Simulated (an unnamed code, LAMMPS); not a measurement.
## Amorphous 35Lu2O3-65HfO2 (mol %) (63 atoms): geometry optimisation

Wanted: the relaxed structure of amorphous 35Lu2O3-65HfO2 (mol %) (63 atoms) and its electronic structure.

Main program and level: unnamed code; Kohn-Sham DFT, LDA, PAW (set soft_2), plane waves.

Report form: the programs' logs are mostly left out.

## (1) The structure

The cell holds 63 atoms: 12 Lu, 11 Hf and 40 O. Cell: a = 9.508 Å, b = 9.508 Å, c = 9.508 Å, α = 90.0°, β = 90.0°, γ = 90.0°. 63 atoms (12 Er, 11 Zr, 40 O) placed at random at 6.84 g/cm³, melted at 5000 K for 10 ps at fixed volume with the Morse and Coulomb pair potential with partial charges (Pedone, Malavasi, Menziani, Cormack and Segre, J. Phys. Chem. B 110, 11780 (2006)). Quenched from 5000 K to 300 K at 10 K/ps and fixed volume, held 10 ps at zero pressure, then minimised at fixed cell. Then Er was replaced by Lu, Zr was replaced by Hf and the cell scaled by 1.003 (the potential has no terms for the new elements, so the cell is a start for a DFT relaxation).

Before any run, some limits are plain. The quench rate of 10 K/ps is orders of magnitude faster than experiment, which tends to freeze in extra defects. The starting topology of bonds comes from the classical model. The Brillouin zone is sampled at Γ only, in a cell whose shortest periodic width is 10 Å. Spin–orbit coupling is left out, which matters for the levels of the heavy elements.

## (2) Making the structure

A classical potential supplies the starting structure, since it reaches far longer times than DFT.

This step: classical MD, Morse and Coulomb pair potential with partial charges (Pedone, Malavasi, Menziani, Cormack and Segre, J. Phys. Chem. B 110, 11780 (2006)) (LAMMPS 22 Jul 2025 - Update 4).

Input file in.lmp:

```
# melt-quench of Er12Zr11O40
units metal
atom_style charge
boundary p p p
region box block 0 9.6073 0 9.6073 0 9.6073
create_box 3 box
mass 1 167.2590   # Er
mass 2 91.2240   # Zr
mass 3 15.9990   # O
create_atoms 1 random 12 756387 NULL overlap 1.5 maxtry 2000
create_atoms 2 random 11 756394 NULL overlap 1.5 maxtry 2000
create_atoms 3 random 40 756401 NULL overlap 1.5 maxtry 2000
pair_style hybrid/overlay pedone 5.5 coul/long 8.0
pair_coeff * * coul/long
pair_coeff 1 3 pedone 0.040448 2.294078 2.837722 3   # Er-O
pair_coeff 2 3 pedone 0.206237 2.479675 2.436997 1   # Zr-O
pair_coeff 3 3 pedone 0.042395 1.379316 3.618701 22   # O-O
set type 1 charge 1.8
set type 2 charge 2.4
set type 3 charge -1.2
kspace_style pppm 1.0e-4
neigh_modify delay 0 every 1 check yes
thermo_style custom step time temp pe press density
thermo_modify norm yes
timestep 0.002
thermo 100
min_style cg
minimize 1e-4 1e-4 200 2000
reset_timestep 0
velocity all create 5000 756388 mom yes dist gaussian
fix lim all nve/limit 0.05
fix lan all langevin 5000 5000 0.2 756389 zero yes
thermo 500
run 1000 post no
# [... 10 lines left out ...]
thermo 1666
fix md all npt temp 300 300 0.2 iso 0 0 2
run 5000 post no
unfix md
thermo 100
min_style cg
minimize 0 1e-3 2000 20000
write_dump all custom glass.dump id type xs ys zs modify sort id
```

Launch:

```sh
$ lmp -in in.lmp -log none -nocite
```

## (3) Single point at the start

A single point comes first, to see the forces before anything moves.

Input file input.yaml:

```yaml
crystal:
  lattice:
    - [9.50786, 0.0, 0.0]
    - [0.0, 9.50786, 0.0]
    - [0.0, 0.0, 9.50786]
  atoms:
    - { symbol: Lu, position: [0.02795, 0.03893, 0.20214] }
    - { symbol: Lu, position: [0.75131, 0.32616, 0.32849] }
    - { symbol: Lu, position: [0.35855, 0.92261, 0.00423] }
    - { symbol: Lu, position: [0.4634, 0.99645, 0.33708] }
    - { symbol: Lu, position: [0.29086, 0.32319, 0.81224] }
    - { symbol: Lu, position: [0.15271, 0.79105, 0.51075] }
    - { symbol: Lu, position: [0.79444, 0.706, 0.15068] }
    - { symbol: Lu, position: [0.6971, 0.12317, 0.04476] }
[... 51 atom lines left out ...]
    - { symbol: O, position: [0.33221, 0.67903, 0.95249] }
    - { symbol: O, position: [0.3434, 0.65239, 0.53008] }
    - { symbol: O, position: [0.10008, 0.72147, 0.30152] }
    - { symbol: O, position: [0.30208, 0.07624, 0.83666] }
kpoints:
  mp_grid: { grid: [1, 1, 1] }
hamiltonian:
  xc: lda
scf:
  occupations: { method: fixed }
output:
  forces: true
  stress: true
  populations: true
  dos:
    method: { smearing: { sigma: 0.08 } }
    de: 0.1
    projected: { site_lists: { Hf: [Hf], Lu: [Lu], O: [O] } }
  eigenvalues: true
```

Launch:

```sh
$ dft run input.yaml --threads 4 --pin off --max-ram 8192MiB --backend cpu --events-out ev --progress --plain --runs-dir out
```

The job ended after 25 s (4 threads of Arm Neoverse V2, shared host; peak memory 1.4 GiB).

Read from the output:

| Item | Value |
| --- | --- |
| free energy | -366483.7581 eV |
| free energy per atom | -5817.2025 eV/atom |
| SCF cycles | 12 |
| pressure | -16.73 GPa |
| r.m.s. force component | 0.4903 eV/Å |
| longest force | 2.077 eV/Å |
| Fermi energy | 11.41 eV |
| gap (highest filled to lowest empty level) | 3.048 eV |
| spilling of the projection | 0.002438 |

The r.m.s. force component of 0.49 eV/Å and the pressure of -17 GPa set the starting point.

Neighbours are counted within 2.96 Å (O-Lu), 2.82 Å (O-Hf).

Length of the force by element and coordination:

```csv
element,coordination,atoms,mean length of the force (eV/Å),spread,least,most
Hf,all,11,1.17,0.569,0.311,2.08
Lu,all,12,0.664,0.246,0.273,1.15
Lu,6,7,0.644,0.251,0.273,1.13
Lu,7,3,0.744,0.294,0.451,1.15
Lu,8,2,0.613,0.0099,0.603,0.623
O,all,40,0.656,0.302,0.184,1.37
O,2,1,1.26,0,1.26,1.26
O,3,14,0.635,0.342,0.184,1.37
O,4,24,0.621,0.236,0.225,1.05
O,5,1,1.16,0,1.16,1.16
```

## (4) Cell and atoms relaxed

Cell and atoms are freed together, to release stress as well as forces.

input.yaml, the sections that differ from step 3:

```yaml
output:
  forces: true
relax:
  f_tol: 0.05
  max_steps: 200
  cell: {}
# crystal, kpoints, hamiltonian, scf: as in step 3
```

Wall time 5.1 min (4 threads); peak memory 1.4 GiB; 20 min of CPU time.

The steps of the relaxation:

```csv
step,energy less that of the first step (eV),largest force component (eV/Å),pressure (GPa),volume (Å³)
1,0.0000,1.6389,-16.73,859.50
2,-6.2667,0.8798,3.20,765.33
3,-6.7120,0.4367,0.07,774.68
4,-6.9571,0.5005,0.15,774.66
5,-7.0870,0.2658,0.04,775.16
6,-7.1905,0.3161,0.07,775.46
7,-7.2102,0.6314,0.11,775.61
8,-7.4331,0.1684,0.01,774.54
9,-7.4871,0.1443,0.05,774.07
10,-7.4827,0.3895,0.08,774.22
11,-7.5191,0.0646,0.00,774.32
12,-7.5296,0.1841,0.07,774.16
13,-7.5487,0.0839,0.02,774.25
14,-7.5492,0.0990,-0.10,774.51
15,-7.5555,0.0199,0.01,774.00
16*,-7.2784,0.0200,-0.56,774.00
17,-7.3005,0.0201,-0.01,771.22
18*,-7.2853,0.0201,-0.03,771.22
19,-7.2859,0.0107,-0.02,771.17
20*,-7.2860,0.0106,-0.02,771.17
```

Relaxation steps marked * repeat the geometry before them on a plane-wave basis chosen anew for their cell, so energy and pressure can jump there. Relaxation step 10 was tried and not accepted.

```csv
cell as run,before,after,change
a (Å),9.508,9.016,-5.2 %
b (Å),9.508,9.419,-0.9 %
c (Å),9.508,9.091,-4.4 %
α (°),90.00,90.99,+1.1 %
β (°),90.00,92.33,+2.6 %
γ (°),90.00,90.77,+0.9 %
volume (Å³/atom),13.64,12.24,-10.3 %
```

The atoms that moved most (Å, as changes of fractional coordinates times the final cell):

```csv
atom,dx,dy,dz,length
O44,0.162,-0.226,0.587,0.649
O31,-0.320,-0.214,0.516,0.644
O33,0.615,-0.061,0.162,0.639
O28,0.375,-0.022,-0.360,0.520
Lu7,0.462,0.069,-0.104,0.478
Hf23,0.226,0.222,-0.187,0.368
O46,0.017,-0.038,-0.322,0.325
O53,0.290,-0.026,-0.143,0.324
```

The relaxation changed the energy by -116 meV/atom, and atoms moved by 0.24 Å r.m.s., 0.65 Å at most.

## (5) Distances and neighbours after relaxation

Bonds before and after, by the cutoffs listed below:

```csv
pair,bonds before,bonds after,mean before (Å),mean after (Å),spread before (Å),spread after (Å)
O-Lu,79,81,2.383,2.273,0.183,0.167
O-Hf,66,67,2.124,2.091,0.052,0.103
```

Density 10.1 g/cm³, 12.24 Å³ an atom.

g(r), total and by pair (bins of 0.2 Å):

```csv
r (Å),total,O-O,O-Lu,O-Hf,Lu-Lu,Lu-Hf,Hf-Hf
1.90,0.40,0.00,0.00,1.81,0.00,0.00,0.00
2.10,2.68,0.00,3.72,8.05,0.00,0.00,0.00
2.30,1.51,0.00,5.60,0.68,0.00,0.00,0.00
2.50,0.32,0.41,0.42,0.23,0.00,0.00,0.00
2.70,1.27,3.11,0.09,0.00,0.00,0.00,0.00
2.90,1.10,2.54,0.31,0.00,0.00,0.00,0.00
3.10,0.83,1.46,0.27,0.29,0.84,1.19,0.00
3.30,1.14,1.06,0.59,0.38,2.33,4.74,2.85
3.50,0.94,0.79,0.68,0.39,2.85,3.05,2.02
3.70,0.93,0.64,0.87,0.97,2.15,1.36,2.60
3.90,1.04,0.66,0.93,1.60,0.56,1.52,2.33
4.10,1.08,1.16,0.92,1.09,2.02,0.97,0.30
4.30,0.87,0.83,0.90,1.14,0.93,0.50,0.00
```

Bonds by pair of elements; cutoffs follow the first minimum of g(r), held within bounds set by covalent radii, and pairs that aren't listed don't count as bonded:

```csv
pair A-B,cutoff (Å),bonds,mean length (Å),spread (Å),shortest (Å),B about A,A about B
O-Lu,2.96,81,2.27,0.167,2.11,2.02,6.75
O-Hf,2.82,67,2.09,0.103,1.93,1.68,6.09
```

How many atoms have how many bonded neighbours:

```csv
element,mean,3,4,5,6,7,8
Hf,6.09,0,0,1,8,2,0
Lu,6.75,0,0,0,4,7,1
O,3.7,14,24,2,0,0,0
```

Bond angles, per cent of each kind in bins of 5°:

```csv
angle (°),O-Lu-O,O-Hf-O,Hf-O-Lu,Lu-O-Lu,Hf-O-Hf
55–60,1.3,0.0,0.0,0.0,0.0
60–65,2.5,0.0,0.0,0.0,0.0
65–70,5.5,0.6,0.0,1.8,0.0
70–75,12.8,5.8,0.0,1.8,0.0
75–80,17.0,14.5,2.6,0.0,0.0
80–85,7.2,15.1,2.6,1.8,0.0
85–90,3.4,9.9,4.3,1.8,0.0
90–95,3.8,9.3,9.5,12.3,3.0
95–100,4.3,5.8,21.6,22.8,18.2
100–105,3.0,7.0,18.1,15.8,18.2
105–110,3.4,2.9,7.8,8.8,0.0
110–115,3.4,2.3,5.2,1.8,6.1
115–120,2.5,1.7,5.2,5.3,12.1
120–125,2.1,2.3,4.3,0.0,9.1
125–130,5.1,1.7,3.5,7.0,6.1
130–135,3.8,0.6,4.3,5.3,6.1
135–140,2.5,1.7,0.9,1.8,12.1
140–145,3.4,2.9,6.9,5.3,0.0
145–150,4.3,1.2,0.9,5.3,6.1
150–155,3.4,3.5,0.9,1.8,0.0
155–160,2.5,2.3,0.9,0.0,3.0
160–165,1.3,1.7,0.9,0.0,0.0
165–170,0.4,2.3,0.0,0.0,0.0
170–175,0.4,3.5,0.0,0.0,0.0
175–180,0.4,1.2,0.0,0.0,0.0
```

Bond angles (no mean is given where the spread exceeds 20°):

```csv
angle,count,mean (°),spread (°)
O-Lu-O,235,-,-
O-Hf-O,172,-,-
Hf-O-Lu,116,108,18.2
Lu-O-Lu,57,109,19.1
Hf-O-Hf,33,117,17.4
```

Bond length by coordination (bonds to H left out):

```csv
element,coordination,atoms,mean bond length (Å)
Hf,5,1,2.02
Hf,6,8,2.08
Hf,7,2,2.15
Lu,6,4,2.21
Lu,7,7,2.29
Lu,8,1,2.35
O,3,14,2.12
O,4,24,2.20
O,5,2,2.40
```

First main peaks of g(r), for some of the pairs, lie near 2.8 Å (O-O), 2.2 Å (O-Lu), 2.1 Å (O-Hf), 3.4 Å (Lu-Lu) and 3.3 Å (Lu-Hf). By these cutoffs 73 % of Hf atoms have 6, 58 % of Lu atoms have 7 and 60 % of O atoms have 4 bonded neighbours.

(Part 1 of 2 ends here.)

[Logs are printed without paths, hosts, clocks, repeated set-up lines and the standing remarks that a program may print on its own settings, such as how far it seeks lower states.]

[Hosts, paths, dates, database ids (printed as entryN), source tags and the programs' standing remarks are cut or masked in the printed files.]
